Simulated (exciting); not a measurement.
**Electron–core-hole interaction in the Rb L₃ spectrum of RbCl**

Wanted: the near-edge spectrum and the bound core excitons at the Rb L₃ edge of RbCl.

Main program and level: exciting sodium; X-ray absorption, core-level Bethe-Salpeter equation, exchange and statically screened direct term, Tamm-Dancoff, all-electron LAPW+lo LDA.

This is a report of a sequence of runs, with most program output left out.

### Step 1. Set-up

Symmetry: Pm-3m, No. 221, cubic system. Conventional cell: a = 3.740 Å, b = 3.740 Å, c = 3.740 Å, α = 90.00°, β = 90.00°, γ = 90.00°. Nearest to Rb lie 8 Cl at 3.24 Å. Nearest to Cl lie 8 Rb at 3.24 Å. Farther neighbours and most contacts between anions are not listed.

Coordinates:

```
Rb Cl
1.0
     3.74000    0.00000    0.00000
     0.00000    3.74000    0.00000
     0.00000    0.00000    3.74000
Rb Cl
1 1
Direct
  0.00000 0.00000 0.00000
  0.50000 0.50000 0.50000
```

Differences between curves are given as r.m.s. difference over r.m.s. height.

### Step 2. The self-consistent potential

The species files are the program's own, with muffin-tin radii set in the input.

File input.xml:

```
<input>
  <title>RbCl</title>
  <structure speciespath="." autormt="false" epslat="1.0e-5">
    <crystal>
      <basevect>7.0675757048 0.0000000000 0.0000000000</basevect>
      <basevect>0.0000000000 7.0675757048 0.0000000000</basevect>
      <basevect>0.0000000000 0.0000000000 7.0675757048</basevect>
    </crystal>
    <species speciesfile="Rb.xml" rmt="2.464">
      <atom coord="0.0000000000 0.0000000000 0.0000000000"/>
    </species>
    <species speciesfile="Cl.xml" rmt="2.300">
      <atom coord="0.5000000000 0.5000000000 0.5000000000"/>
    </species>
  </structure>
  <groundstate do="fromscratch" xctype="LDA_PW" ngridk="4 4 4" rgkmax="7" gmaxvr="14" nempty="8" swidth="0.001" maxscl="100" epsengy="1e-5"/>
</input>
```

The run is started by

```console
$ OMP_NUM_THREADS=1 mpirun -n 2 exciting
```

Run time: 12 s. Hardware: 2 MPI ranks of Arm Neoverse V2, shared host.

The warnings file holds hints only, no warning.

The mesh shows a gap of 5.34 eV. Core levels (Dirac, from the valence top):

| atom | level | energy (eV) |
| --- | --- | --- |
| Rb | 2s1/2 | -1996.6 |
| Rb | 2p1/2 | -1811.7 |
| Rb | 2p3/2 | -1751.1 |
| Rb | 3s1/2 | -289.0 |
| Rb | 3p1/2 | -222.8 |
| Rb | 3p3/2 | -213.6 |
| Rb | 3d3/2 | -97.2 |
| Rb | 3d5/2 | -95.7 |

### Step 3. A richer basis for the empty states

Each species file gets more local orbitals, built from u and its energy derivative at 0.15 Ha and u at 0.9 Ha.

input.xml is that of step 2.

File SPECIES.xml, added lines:

```
<lo l="L">  <!-- L = 0, 1, 2 -->
  <wf matchingOrder="0" trialEnergy="0.1500" searchE="false"/>
  <wf matchingOrder="1" trialEnergy="0.1500" searchE="false"/>
  <wf matchingOrder="0" trialEnergy="0.9000" searchE="false"/>
</lo>
```

The run is started by

```console
$ OMP_NUM_THREADS=1 mpirun -n 2 exciting
```

It took 12 s on 2 MPI ranks.

Against the first ground state the total energy moves by -3 meV an atom and the gap by -0.04 eV.

### Step 4. Screening, kernels and BSE for Rb atom 1

The absorber has 8 Cl at 3.24 Å (cubic, site symmetry m-3m).

Edit input.xml of step 3 so:

```diff
@@ -15,3 +15,19 @@
   </structure>
-  <groundstate do="fromscratch" xctype="LDA_PW" ngridk="4 4 4" rgkmax="7" gmaxvr="14" nempty="8" swidth="0.001" maxscl="100" epsengy="1e-5"/>
+  <groundstate do="skip" xctype="LDA_PW" ngridk="4 4 4" rgkmax="7" gmaxvr="14" nempty="8" swidth="0.001" maxscl="100" epsengy="1e-5"/>
+  <xs xstype="BSE" ngridk="4 4 4" ngridq="4 4 4" vkloff="0.097 0.273 0.493" rgkmax="7" nempty="29" gqmax="3" lmaxapwwf="5" lmaxemat="3" broad="0.02352" tevout="true">
+    <energywindow intv="64.105 65.721" points="439"/>
+    <screening screentype="full" nempty="48"/>
+    <BSE xas="true" xasspecies="1" xasatom="1" xasedge="L3" bsetype="singlet" nstlxas="1 25"/>
+    <qpointset>
+      <qpoint>0 0 0</qpoint>
+    </qpointset>
+    <plan>
+      <doonly task="xsgeneigvec"/>
+      <doonly task="writepmatxs"/>
+      <doonly task="scrgeneigvec"/>
+      <doonly task="scrwritepmat"/>
+      <doonly task="screen"/>
+      <doonly task="scrcoulint"/>
+    </plan>
+  </xs>
 </input>
```

File input.xml for the exchange start (cutoff and plan only):

```
  gqmax="2"
  <plan>
    <doonly task="exccoulint"/>
  </plan>
```

File input.xml for the last start (plan only):

```
  <plan>
    <doonly task="bse"/>
  </plan>
```

The run is started by

```console
$ OMP_NUM_THREADS=1 mpirun -n 2 exciting
$ OMP_NUM_THREADS=1 mpirun -n 2 exciting
$ OMP_NUM_THREADS=2 exciting
```

Run time: 20 min. Hardware: 2 MPI ranks.

Wall time by task: xsgeneigvec 4.9 s, writepmatxs 8.3 s, scrgeneigvec 2.7 s, scrwritepmat 1.7 s, screen 58 s, scrcoulint 4.4 min, exccoulint 11 min, bse 3.4 min.

The Rb L₃ spectrum of Rb atom 1 (energy from the Kohn–Sham onset, core level to the lowest empty state found on the meshes used, 1756.37 eV; the ground-state mesh sets it, and the shifted mesh has its lowest transition 0.58 eV above it; Im ε scaled to the maximum of the singlet run; cut below the end of the band set):

| E (eV) | Im ε |
| --- | --- |
| -6.5 | 0.02 |
| -6.0 | 0.03 |
| -5.5 | 0.03 |
| -5.0 | 0.04 |
| -4.5 | 0.05 |
| -4.0 | 0.07 |
| -3.5 | 0.10 |
| -3.0 | 0.15 |
| -2.5 | 0.26 |
| -2.0 | 0.51 |
| -1.5 | 0.73 |
| -1.0 | 0.79 |
| -0.5 | 1.00 |
| 0.0 | 0.68 |
| 0.5 | 0.40 |
| 1.0 | 0.32 |
| 1.5 | 0.29 |
| 2.0 | 0.26 |
| 2.5 | 0.24 |
| 3.0 | 0.23 |
| 3.5 | 0.24 |
| 4.0 | 0.24 |
| 4.5 | 0.23 |
| 5.0 | 0.24 |
| 5.5 | 0.29 |
| 6.0 | 0.35 |
| 6.5 | 0.30 |
| 7.0 | 0.25 |
| 7.5 | 0.22 |
| 8.0 | 0.20 |
| 8.5 | 0.18 |
| 9.0 | 0.16 |
| 9.5 | 0.16 |
| 10.0 | 0.16 |
| 10.5 | 0.15 |
| 11.0 | 0.15 |
| 11.5 | 0.17 |
| 12.0 | 0.18 |
| 12.5 | 0.19 |
| 13.0 | 0.21 |
| 13.5 | 0.21 |
| 14.0 | 0.20 |
| 14.5 | 0.19 |
| 15.0 | 0.18 |
| 15.5 | 0.17 |
| 16.0 | 0.18 |
| 16.5 | 0.17 |
| 17.0 | 0.16 |
| 17.5 | 0.14 |
| 18.0 | 0.15 |
| 18.5 | 0.16 |
| 19.0 | 0.16 |
| 19.5 | 0.14 |
| 20.0 | 0.12 |
| 20.5 | 0.11 |

Maxima (height): -0.5 eV (1.00), 6.0 eV (0.35), 13.2 eV (0.21) and 18.8 eV (0.17).

The Hamiltonian has 6400 rows. The lowest groups of eigenvalues and the brightest ones, on the scale above (the program counts from the shifted mesh's onset, 0.58 eV higher). Core spinors bring spin-forbidden partners, so dark means forbidden by spin or by symmetry, and the shifted mesh splits states that symmetry would keep together:

| energy (eV) | states within 10 meV | relative strength |
| --- | --- | --- |
| -1.657 | 4 | 0.77 |
| -1.635 | 4 | 0.60 |
| -1.399 | 4 | 0.10 |
| -0.495 | 4 | 0.95 |
| -0.476 | 4 | 1.00 |
| -0.462 | 4 | 0.53 |
| 6.110 | 4 | 0.17 |
| 6.138 | 4 | 0.11 |

### Step 5. Independent particles

Edit input.xml of step 4 so:

```diff
@@ -19,3 +19,3 @@
     <screening screentype="full" nempty="48"/>
-    <BSE xas="true" xasspecies="1" xasatom="1" xasedge="L3" bsetype="singlet" nstlxas="1 25"/>
+    <BSE xas="true" xasspecies="1" xasatom="1" xasedge="L3" bsetype="IP" nstlxas="1 25"/>
     <qpointset>
@@ -24,8 +24,3 @@
     <plan>
-      <doonly task="xsgeneigvec"/>
-      <doonly task="writepmatxs"/>
-      <doonly task="scrgeneigvec"/>
-      <doonly task="scrwritepmat"/>
-      <doonly task="screen"/>
-      <doonly task="scrcoulint"/>
+      <doonly task="bse"/>
     </plan>
```

The run is started by

```console
$ OMP_NUM_THREADS=2 exciting
```

Elapsed: 1.5 s, on 2 threads.

Maxima (height): 5.1 eV (0.38), 9.4 eV (0.49), 15.3 eV (0.29), 17.8 eV (0.28) and 20.2 eV (0.31). The spectrum differs from the singlet run by 84 % r.m.s. The highest maximum lies at 9.4 eV (0.49), against -0.5 eV (1.00).

### Step 6. Exchange alone

Edit input.xml of step 5 so:

```diff
@@ -19,3 +19,3 @@
     <screening screentype="full" nempty="48"/>
-    <BSE xas="true" xasspecies="1" xasatom="1" xasedge="L3" bsetype="IP" nstlxas="1 25"/>
+    <BSE xas="true" xasspecies="1" xasatom="1" xasedge="L3" bsetype="RPA" nstlxas="1 25"/>
     <qpointset>
```

The run is started by

```console
$ OMP_NUM_THREADS=2 exciting
```

The job ended after 3.4 min (2 threads).

Maxima (height): 5.1 eV (0.38), 9.4 eV (0.49), 15.3 eV (0.29), 17.8 eV (0.28) and 20.2 eV (0.31). The spectrum is that of the independent-particle run within 1 %.

### Step 7. Direct term alone

Edit input.xml of step 6 so:

```diff
@@ -19,3 +19,3 @@
     <screening screentype="full" nempty="48"/>
-    <BSE xas="true" xasspecies="1" xasatom="1" xasedge="L3" bsetype="RPA" nstlxas="1 25"/>
+    <BSE xas="true" xasspecies="1" xasatom="1" xasedge="L3" bsetype="triplet" nstlxas="1 25"/>
     <qpointset>
```

The run is started by

```console
$ OMP_NUM_THREADS=2 exciting
```

Elapsed: 3.2 min, on 2 threads.

Maxima (height): -0.5 eV (1.00), 6.0 eV (0.35), 13.2 eV (0.21) and 18.8 eV (0.17). The spectrum is that of the singlet run within 1 %.

### Step 8. Another input

In this try the input is made faulty on purpose, to show what that does.

Edit input.xml of step 7 so:

```diff
@@ -16,6 +16,6 @@
   <groundstate do="skip" xctype="LDA_PW" ngridk="4 4 4" rgkmax="7" gmaxvr="14" nempty="8" swidth="0.001" maxscl="100" epsengy="1e-5"/>
-  <xs xstype="BSE" ngridk="4 4 4" ngridq="4 4 4" vkloff="0.097 0.273 0.493" rgkmax="7" nempty="29" gqmax="3" lmaxapwwf="5" lmaxemat="3" broad="0.02352" tevout="true">
+  <xs xstype="BSE" ngridk="4 4 4" ngridq="4 4 4" vkloff="0.097 0.273 0.493" rgkmax="7" nempty="6" gqmax="3" lmaxapwwf="5" lmaxemat="3" broad="0.02352" tevout="true">
     <energywindow intv="64.105 65.721" points="439"/>
     <screening screentype="full" nempty="48"/>
-    <BSE xas="true" xasspecies="1" xasatom="1" xasedge="L3" bsetype="triplet" nstlxas="1 25"/>
+    <BSE xas="true" xasspecies="1" xasatom="1" xasedge="L3" bsetype="singlet" nstlxas="1 2"/>
     <qpointset>
@@ -24,3 +24,4 @@
     <plan>
-      <doonly task="bse"/>
+      <doonly task="writepmatxs"/>
+      <doonly task="scrcoulint"/>
     </plan>
```

File input.xml for the exchange start (cutoff and plan only):

```
  gqmax="2"
  <plan>
    <doonly task="exccoulint"/>
  </plan>
```

File input.xml for the last start (plan only):

```
  <plan>
    <doonly task="bse"/>
  </plan>
```

The run is started by

```console
$ OMP_NUM_THREADS=1 mpirun -n 2 exciting
$ OMP_NUM_THREADS=1 mpirun -n 2 exciting
$ OMP_NUM_THREADS=2 exciting
```

It took 3.1 min on 2 MPI ranks.

The input has a fault: far too few conduction bands in the BSE. Against the singlet run the r.m.s. difference is 91 %. The highest maximum lies at -0.6 eV (0.13), against -0.5 eV (1.00). The first bright state moves from -1.66 to -0.98 eV. Transitions to the missing bands are absent and can't mix into the lines that are left.

| E (eV) | first run | this run |
| --- | --- | --- |
| -6.0 | 0.03 | 0.00 |
| -5.0 | 0.04 | 0.00 |
| -4.0 | 0.07 | 0.01 |
| -3.0 | 0.15 | 0.01 |
| -2.0 | 0.51 | 0.03 |
| -1.0 | 0.79 | 0.10 |
| 0.0 | 0.68 | 0.10 |
| 1.0 | 0.32 | 0.10 |
| 2.0 | 0.26 | 0.05 |
| 3.0 | 0.23 | 0.02 |
| 4.0 | 0.24 | 0.01 |
| 5.0 | 0.24 | 0.01 |
| 6.0 | 0.35 | 0.00 |
| 7.0 | 0.25 | 0.00 |
| 8.0 | 0.20 | 0.00 |
| 9.0 | 0.16 | 0.00 |
| 10.0 | 0.16 | 0.00 |
| 11.0 | 0.15 | 0.00 |
| 12.0 | 0.18 | 0.00 |
| 13.0 | 0.21 | 0.00 |
| 14.0 | 0.20 | 0.00 |
| 15.0 | 0.18 | 0.00 |
| 16.0 | 0.18 | 0.00 |
| 17.0 | 0.16 | 0.00 |
| 18.0 | 0.15 | 0.00 |
| 19.0 | 0.16 | 0.00 |
| 20.0 | 0.12 | 0.00 |

### Step 9. The levels of theory side by side

| level | curve passes 0.15 (eV) | highest maximum (eV) | its height |
| --- | --- | --- | --- |
| IP | 1.4 | 9.4 | 0.49 |
| RPA | 1.4 | 9.4 | 0.49 |
| direct only | -3.0 | -0.5 | 1.00 |
| singlet | -3.0 | -0.5 | 1.00 |

| E (eV) | IP | RPA | direct only | singlet |
| --- | --- | --- | --- | --- |
| -6.0 | 0.01 | 0.01 | 0.03 | 0.03 |
| -5.0 | 0.01 | 0.01 | 0.04 | 0.04 |
| -4.0 | 0.01 | 0.01 | 0.07 | 0.07 |
| -3.0 | 0.01 | 0.01 | 0.15 | 0.15 |
| -2.0 | 0.02 | 0.02 | 0.51 | 0.51 |
| -1.0 | 0.03 | 0.03 | 0.79 | 0.79 |
| 0.0 | 0.05 | 0.05 | 0.68 | 0.68 |
| 1.0 | 0.11 | 0.11 | 0.32 | 0.32 |
| 2.0 | 0.21 | 0.21 | 0.26 | 0.26 |
| 3.0 | 0.26 | 0.26 | 0.23 | 0.23 |
| 4.0 | 0.33 | 0.33 | 0.24 | 0.24 |
| 5.0 | 0.38 | 0.38 | 0.24 | 0.24 |
| 6.0 | 0.31 | 0.31 | 0.35 | 0.35 |
| 7.0 | 0.24 | 0.24 | 0.25 | 0.25 |
| 8.0 | 0.28 | 0.28 | 0.20 | 0.20 |
| 9.0 | 0.45 | 0.45 | 0.16 | 0.16 |
| 10.0 | 0.40 | 0.40 | 0.16 | 0.16 |
| 11.0 | 0.25 | 0.25 | 0.15 | 0.15 |
| 12.0 | 0.20 | 0.20 | 0.18 | 0.18 |
| 13.0 | 0.22 | 0.22 | 0.21 | 0.21 |
| 14.0 | 0.26 | 0.26 | 0.20 | 0.20 |
| 15.0 | 0.29 | 0.29 | 0.18 | 0.18 |
| 16.0 | 0.26 | 0.26 | 0.18 | 0.18 |
| 17.0 | 0.27 | 0.27 | 0.16 | 0.16 |
| 18.0 | 0.28 | 0.28 | 0.15 | 0.15 |
| 19.0 | 0.25 | 0.25 | 0.16 | 0.16 |
| 20.0 | 0.30 | 0.30 | 0.12 | 0.12 |

### Step 10. Summary of results

| Property | Result |
| --- | --- |
| absorber and edge | Rb L₃, atom 1 |
| surroundings | 8 Cl at 3.24 Å (cubic, site symmetry m-3m) |
| first bright state | -1.66 eV from the Kohn–Sham onset, on this mesh |
| highest maximum | -0.5 eV |
| cost of the BSE run | 20 min on 2 MPI ranks of Arm Neoverse V2, shared host; the last task ran on as many threads |

What this shows: Is a core exciton bound? Yes on this mesh: the first bright state (over 5 % of the brightest) lies at -1.66 eV from the Kohn–Sham onset and at -2.23 eV from the lowest bare transition of its own mesh. Exchange alone changes the independent-particle spectrum by 0.1 % r.m.s. Leaving exchange out of the full kernel changes the spectrum by 0.2 % r.m.s. With 64 k points the binding energies are rough, and fine structure above the first lines is partly noise of the mesh. Exchange and the short-range direct term aren't converged in the kernel cutoff. The zero comes from the unshifted 4×4×4 ground-state mesh; it is exact only where the band minimum lies on that mesh. The conduction states carry no spin here, so the exchange coupling to the spinor core hole is only partly held. This core level is treated alone, with no coupling to its spin–orbit partner. The Kohn–Sham onset, 1756 eV, is no photon energy (tabulated edge of the element: 1804 eV): the scale needs a rigid shift. No quasiparticle correction widens the gap or stretches the bands. Vibrations and energy-dependent lifetimes are left out. The structure is a published determination, not relaxed.

[Logs are printed without paths, hosts, clocks, repeated set-up lines and the standing remarks that a program may print on its own settings, such as how far it seeks lower states.]

[Hosts, paths, dates, database ids (printed as entryN), source tags and the programs' standing remarks are cut or masked in the printed files.]
